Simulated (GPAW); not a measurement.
Consider Br on a Cl site in AgCl.

```cif
data_structure
_symmetry_space_group_name_H-M 'P 1'
_symmetry_Int_Tables_number 1
_cell_length_a 7.0551
_cell_length_b 7.0551
_cell_length_c 7.4836
_cell_angle_alpha 105.378
_cell_angle_beta 105.378
_cell_angle_gamma 103.924
_cell_volume 326.35
loop_
_atom_site_label
_atom_site_type_symbol
_atom_site_fract_x
_atom_site_fract_y
_atom_site_fract_z
_atom_site_occupancy
Ag1 Ag 0.23247 0.02474 0.80813 1
Ag2 Ag 0.72697 0.51624 0.06654 1
Ag3 Ag 0.23074 0.02798 0.32048 1
Ag4 Ag 0.72326 0.51974 0.55434 1
Ag5 Ag 0.27894 0.47305 0.93809 1
Ag6 Ag 0.77135 0.97541 0.18624 1
Ag7 Ag 0.27023 0.48038 0.43799 1
Ag8 Ag 0.77363 0.97850 0.68836 1
Br9 Br 0.01291 0.73816 0.93608 1
Cl10 Cl 0.51149 0.24156 0.18911 1
Cl11 Cl 0.01307 0.73864 0.43767 1
Cl12 Cl 0.50894 0.23907 0.68711 1
Cl13 Cl 0.48964 0.75994 0.81112 1
Cl14 Cl 0.99063 0.26034 0.06413 1
Cl15 Cl 0.49381 0.76112 0.31470 1
Cl16 Cl 0.98909 0.25613 0.56044 1
```

Absorber: atom 9, with 4 Ag at 2.78 to 2.80 Å, 1 Ag at 2.95 Å and 2 Ag at 3.25 to 3.26 Å (7-fold; the defect atom itself). Method: GPAW, PBE, excited-electron core hole (neutral cell), 16-atom cell with 7.1 Å between holes, 3×3×3 k points, dipole transitions, Gaussian full width 2.52 eV up to 4 eV, rising linearly to 3.5 eV at 25 eV.

Q: Predict the near-edge structure at the Br K edge.

Main maxima up to 27 eV above the zero (height): 3.2 eV (1.01), 8.0 eV (1.91) and 18.8 eV (1.43). A K edge sees empty p states on the absorber. 

The Br K spectrum (energy from the bottom of the conduction band, which holds the excited electron; intensity scaled to a mean of 1 over the first 20 eV):

| E (eV) | isotropic | ε ∥ x | ε ∥ y | ε ∥ z |
| --- | --- | --- | --- | --- |
| -2.0 | 0.00 | 0.00 | 0.00 | 0.00 |
| -1.5 | 0.00 | 0.00 | 0.01 | 0.00 |
| -1.0 | 0.01 | 0.01 | 0.02 | 0.01 |
| -0.5 | 0.04 | 0.05 | 0.04 | 0.02 |
| 0.0 | 0.09 | 0.12 | 0.09 | 0.06 |
| 0.5 | 0.19 | 0.27 | 0.18 | 0.13 |
| 1.0 | 0.35 | 0.51 | 0.30 | 0.25 |
| 1.5 | 0.56 | 0.83 | 0.43 | 0.42 |
| 2.0 | 0.78 | 1.13 | 0.56 | 0.65 |
| 2.5 | 0.94 | 1.29 | 0.65 | 0.88 |
| 3.0 | 1.01 | 1.27 | 0.69 | 1.08 |
| 3.5 | 1.00 | 1.10 | 0.69 | 1.20 |
| 4.0 | 0.95 | 0.90 | 0.69 | 1.25 |
| 4.5 | 0.93 | 0.79 | 0.74 | 1.25 |
| 5.0 | 0.96 | 0.78 | 0.85 | 1.25 |
| 5.5 | 1.08 | 0.90 | 1.03 | 1.30 |
| 6.0 | 1.26 | 1.11 | 1.24 | 1.42 |
| 6.5 | 1.48 | 1.38 | 1.45 | 1.61 |
| 7.0 | 1.70 | 1.66 | 1.61 | 1.83 |
| 7.5 | 1.86 | 1.90 | 1.68 | 2.00 |
| 8.0 | 1.91 | 2.03 | 1.64 | 2.06 |
| 8.5 | 1.79 | 1.97 | 1.49 | 1.92 |
| 9.0 | 1.54 | 1.74 | 1.27 | 1.63 |
| 9.5 | 1.22 | 1.39 | 1.02 | 1.24 |
| 10.0 | 0.91 | 1.04 | 0.80 | 0.88 |
| 10.5 | 0.68 | 0.78 | 0.64 | 0.63 |
| 11.0 | 0.55 | 0.62 | 0.56 | 0.48 |
| 11.5 | 0.51 | 0.57 | 0.53 | 0.44 |
| 12.0 | 0.52 | 0.57 | 0.55 | 0.44 |
| 12.5 | 0.55 | 0.58 | 0.60 | 0.48 |
| 13.0 | 0.59 | 0.59 | 0.65 | 0.53 |
| 13.5 | 0.62 | 0.58 | 0.69 | 0.59 |
| 14.0 | 0.64 | 0.57 | 0.72 | 0.64 |
| 14.5 | 0.67 | 0.57 | 0.73 | 0.70 |
| 15.0 | 0.71 | 0.60 | 0.76 | 0.77 |
| 15.5 | 0.78 | 0.66 | 0.81 | 0.85 |
| 16.0 | 0.87 | 0.76 | 0.91 | 0.95 |
| 16.5 | 1.00 | 0.89 | 1.06 | 1.05 |
| 17.0 | 1.14 | 1.05 | 1.24 | 1.14 |
| 17.5 | 1.27 | 1.20 | 1.40 | 1.21 |
| 18.0 | 1.37 | 1.34 | 1.53 | 1.24 |
| 18.5 | 1.42 | 1.43 | 1.59 | 1.24 |
| 19.0 | 1.43 | 1.47 | 1.60 | 1.23 |
| 19.5 | 1.40 | 1.45 | 1.56 | 1.20 |
| 20.0 | 1.36 | 1.40 | 1.51 | 1.18 |
| 20.5 | 1.32 | 1.32 | 1.46 | 1.16 |
| 21.0 | 1.28 | 1.25 | 1.43 | 1.14 |
| 21.5 | 1.24 | 1.18 | 1.42 | 1.12 |
| 22.0 | 1.21 | 1.13 | 1.41 | 1.10 |
| 22.5 | 1.18 | 1.09 | 1.38 | 1.07 |
| 23.0 | 1.16 | 1.07 | 1.35 | 1.05 |
| 23.5 | 1.14 | 1.07 | 1.30 | 1.04 |
| 24.0 | 1.13 | 1.09 | 1.25 | 1.05 |
| 24.5 | 1.13 | 1.12 | 1.20 | 1.08 |
| 25.0 | 1.15 | 1.15 | 1.17 | 1.13 |
| 25.5 | 1.17 | 1.18 | 1.14 | 1.21 |
| 26.0 | 1.21 | 1.21 | 1.11 | 1.31 |
| 26.5 | 1.25 | 1.25 | 1.09 | 1.42 |
| 27.0 | 1.30 | 1.30 | 1.06 | 1.54 |
| 27.5 | 1.35 | 1.37 | 1.04 | 1.65 |

The script folds with a Gaussian, whereas the core hole's own line is a Lorentzian, so the onset is too steep and the first peak too high. In so small a cell the defects form an ordered array, and no site is far from one. Lifetime broadening is put in by hand, and intensities beyond about 20 eV depend on it and on the partial waves.

Wall times of the underlying runs (GPAW, PBE, Ag8BrCl7, 16 atoms, k-mesh 2×2×2, cutoff 400 eV), all on 4 MPI ranks of Arm Neoverse V2, shared host:

| run | spectrum's k-mesh | empty bands | core hole | wall time |
| --- | --- | --- | --- | --- |
| SCF | – | – | – | 45 s |
| core-level spectrum | 3×3×3 | 153 | XCH | 2.8 min |

[Banner, clock and machine lines of the logs are left out without a mark of their own.]

[Logs are printed without paths, hosts, clocks, repeated set-up lines and the standing remarks that a program may print on its own settings, such as how far it seeks lower states.]

[Hosts, paths, dates, database ids (printed as entryN), source tags and the programs' standing remarks are cut or masked in the printed files.]

[Lists of maxima count a maximum above −3 eV only where it reaches 4 % of the highest in the window and stands out from its surroundings by 2 % of it (1.5 % where it reaches 55 %); shoulders and weaker maxima are passed over, and of the rest the first, up to two pre-edge ones and the few strongest are named.]
